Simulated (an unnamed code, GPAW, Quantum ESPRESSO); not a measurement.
# Monolayer T-CoS2: surface electronic structure, part 7 of 7

Aim: the bands that angle-resolved photoemission would see on monolayer T-CoS2, and the vacuum level.

unnamed code, Quantum ESPRESSO 7.5 and GPAW 26.7.0; DFT, LDA, plane-wave PAW, default files, scalar-relativistic (the session's first sound run).

So far, work function, upper face (eV): step 2 (layer-resolved bands, DOS and potential, LDA) 5.98; step 4 (Quantum ESPRESSO: planar potential) 6.01; step 7 (GPAW, plane waves, LDA, GPAW) 5.98.

## Step 8: One cell, several programs

Each program ran the same cell and functional with its own potentials and basis. Levels are from each run's zero of energy.

```tsv
quantity	unnamed code	QE	GPAW
work function, upper face (eV)	5.98	6.01	5.98
level at K (eV)	-1.12	-1.14	-1.13
level at K (eV)	-1.12	-1.14	-1.13
level at K (eV)	-0.38	-0.39	-0.38
level at K (eV)	-0.38	-0.39	-0.38
level at Γ (eV)	-0.82	-0.83	-0.82
level at Γ (eV)	-0.82	-0.83	-0.82
level at Γ (eV)	0.70	0.72	0.70
level at Γ (eV)	0.70	0.72	0.70
level at M (eV)	-0.94	-0.95	-0.94
level at M (eV)	-0.94	-0.95	-0.94
level at M (eV)	-0.55	-0.56	-0.55
level at M (eV)	-0.55	-0.56	-0.55
```

## Step 9: Other settings

This step: DFT, LDA, plane-wave PAW, default files, scalar-relativistic; changed: scf.n_extra_bands = 32, kpoints.mp_grid.grid = [12, 12, 1] (unnamed code).

Other settings are tried.

input.yaml

```yaml
crystal:
  lattice:
    - [3.0930692257, 0.0, 0.0]
    - [-1.5465346129, 2.6786765251, 0.0]
    - [0.0, 0.0, 17.5387351093]
  atoms:
    - { symbol: S, position: [0.0, 0.0, 0.5721131443] }
    - { symbol: Co, position: [0.6666666667, 0.3333333333, 0.5], spin: 2.0 }
    - { symbol: S, position: [0.3333333333, 0.6666666667, 0.4278868557] }
magnetization:
  spin_polarized: true
kpoints:
  mp_grid: { grid: [12, 12, 1] }
scf:
  occupations: { method: fermi_dirac, width: 0.05 }
  n_extra_bands: 32
hamiltonian:
  xc: lda
  pseudopotentials: { kind: paw }
output:
  forces: true
  write_potential: true
  volumetric_format: []
  dos:
    projected: true
    de: 0.05
    e_range: [-30, 12]
    method: { smearing: { sigma: 0.15, scheme: gaussian } }
```

Started as:

```
> dft run input.yaml --threads 8 --pin off --max-ram 14336MiB --backend cpu --events-out ev --progress --plain --runs-dir out
```

Numbers of over 12 decimals in the logs are rounded to 6 here.

The program printed:

```text
[...]
Crystal: 3 atoms, lattice volume = 145.314 Å³
Basis set: ecut = 420 eV, 2831 PW (Γ)
Bands: 47, of which v1, the nominal top of the filled ones, is band 15 counted from 1 (14 counted from 0)
Symmetry: 12 space group operations
[...]
k-points: 19 of 144
[...]
Starting moments: Σ|m| = 2 μB on 1 of 3 sites
[...]
SCF iter   1: F=—  HF=-6802.621157 eV  |F-HF|=—  |Δ(HF+E_count)|=         —  Δρ=6.94e-2 (↑6.94e-2 ↓2.59e-2)  dr2=2.51e0  dr2_m=2.60e0  M=0.931 μB ∫|m|=0.944 μB  β_m=0.30  ethr=3.10e-3  ⟨swp⟩=7.9  Hψ=10046  notcnv=0  defer=614
[...]
SCF iter  12: F=-6802.798959 eV  HF=-6802.798959 eV  |F-HF|=2.73e-11  |Δ(HF+E_count)|=  6.13e-10  Δρ=2.26e-7 (↑1.53e-7 ↓2.26e-7)  dr2=8.97e-11  dr2_m=8.80e-12  M=0.000 μB ∫|m|=0.000 μB  ethr=1.29e-11  ⟨swp⟩=19.3  Hψ=16974  notcnv=0
SCF 1 converged in 12 iterations: F = -6802.798959 eV  dr2 = 8.97e-11
[...]
SCF converged after 12 iterations
Magnetization: 0.0000 μB (14.5000 up, 14.5000 down)
Absolute magnetization: 0.0000 μB (∫|ρ↑−ρ↓|, with the PAW one-centre terms)
[...]
Per-site moments (μB) at R_I (Å): [(1.3078627797787096e-6, 0.902676), (6.240642670352372e-6, 0.902676), (1.3078627798957174e-6, 0.902676)]
Free energy (F): -6802.798959 eV
[...]
Internal energy: -6802.774858 eV  (E = F + TS)
E sigma→0 (E₀):  -6802.786908 eV
Entropy (-TS):   -0.024101 eV (-8.034 meV/atom)
Fermi energy:    -1.044651 eV
[...]
--- Forces (eV/Å), atoms counted from 1 ---
  atom   1  S      0.00000000     0.00000000     0.07865881
  atom   2  Co     0.00000000     0.00000000     0.00000000
  atom   3  S     -0.00000000     0.00000000    -0.07865881
  max |Σ_I F_I| component: 4.63e-18 eV/Å
--- Band table (eV; the first three rows and the last of 38) ---
  k-point 0 ↑: bands = [... 11 lower, -2.5430, -1.8603, -0.3433, -0.3433, 2.0043, 2.0043, 4.2537, 4.5450, ... 28 higher]
  k-point 1 ↑: bands = [... 11 lower, -2.3378, -1.9666, -0.5965, -0.3569, 1.5097, 1.8765, 4.4019, 4.6836, ... 28 higher]
  k-point 2 ↑: bands = [... 11 lower, -2.2243, -1.9821, -0.9354, -0.4828, 0.6451, 1.6439, 4.8131, 5.0600, ... 28 higher]
  k-point 18 ↓: bands = [... 11 lower, -4.0860, -2.1652, -1.4171, -1.4171, 0.4153, 0.4153, 5.8645, 7.4368, ... 28 higher]
```

The job ended after 2.5 s (8 threads of AMD EPYC 7B13 (Zen 3), shared host; peak memory 0.72 GiB; 16 s of CPU time).

Residual by cycle:

cycle, log10 residual and a bar from the least value:
```
        1        0.4 ##############################
        2       -0.1 #############################
        3       -0.3 ############################
        4       -1.2 ##########################
        5       -2.3 ######################
        6       -3.2 ####################
        7       -4.4 ################
        8       -6.1 ###########
        9       -7.0 #########
       10       -7.7 #######
       11       -8.4 #####
       12      -10.0
```

The run finished with changed settings (scf.n_extra_bands = 32 and kpoints.mp_grid.grid = [12, 12, 1]); it serves as a test.

Side by side:

```tsv
quantity	this run	sound run	difference
free energy (eV)	-6802.8	-6802.8	-1.4e-4
energy at zero smearing (eV)	-6802.8	-6802.8	6.3e-5
smearing term TS (eV)	0.024101	0.023691	4.1e-4
Fermi energy (eV)	-1.0447	-1.0414	-0.00326
gap by band count (eV)	-1.2450	-1.2439	-0.00115
magnetization (μB)	1.026e-5	6.845e-6	3.4e-6
absolute magnetization (μB)	1.047e-5	6.959e-6	3.5e-6
DOS at the Fermi level (states/eV/cell)	2.8636	2.8867	-0.0231
work function, upper face (eV)	5.9819	5.979	0.00290
work function, lower face (eV)	5.9819	5.979	0.00290
```

## Step 10: Results

```
work function : 5.98 eV
```

In words: The Fermi level of monolayer T-CoS2 lies 5.98 eV below the vacuum. At 21.2 eV the valence spectrum has its highest listed peaks within 10.8 eV at 1.0 eV (Co 3d), 2.2 eV (S 3p), 3.9 eV (S 3p) and 5.3 eV (S 3p). At 1486.7 eV the valence spectrum has its highest listed peaks within 13 eV at 0.9 eV (Co 3d), 2.1 eV (Co 3d), 3.9 eV (Co 3d), 5.2 eV (S 3p) and 12.6 eV (S 3s). The shell named is the one with most of the intensity, cross sections included, not always the one with most states there. In the main run, from 1486.7 eV towards hard X-rays the S 3s share grows by 42 points, as its cross section falls more slowly with photon energy than those of the shells it gains on. The plane-wave programs agree on the work function, upper face to 0.04 eV. Over the 12 levels in this table, those of QE differ from the unnamed code's by 0.015 eV on average and 0.023 eV at most, matching each to the nearest level within 0.3 eV. Over the 12 levels in this table, those of GPAW differ from the unnamed code's by 0.002 eV on average and 0.005 eV at most, matching each to the nearest level within 0.3 eV. The structure comes from a computed Materials Project entry, not from a measurement. The in-plane lattice is the parent's, not this functional's own. Small or evenly spaced maxima in the DOS and spectra can be ripples of the k-mesh.

[Logs are printed without paths, hosts, clocks, repeated set-up lines and the standing remarks that a program may print on its own settings, such as how far it seeks lower states.]

[Hosts, paths, dates, database ids (printed as entryN), source tags and the programs' standing remarks are cut or masked in the printed files.]

[Maps of the electrostatic potential energy from the unnamed code leave out the sawtooth potential of an applied field or a dipole correction, so their vacuum need not be flat; work functions include it.]
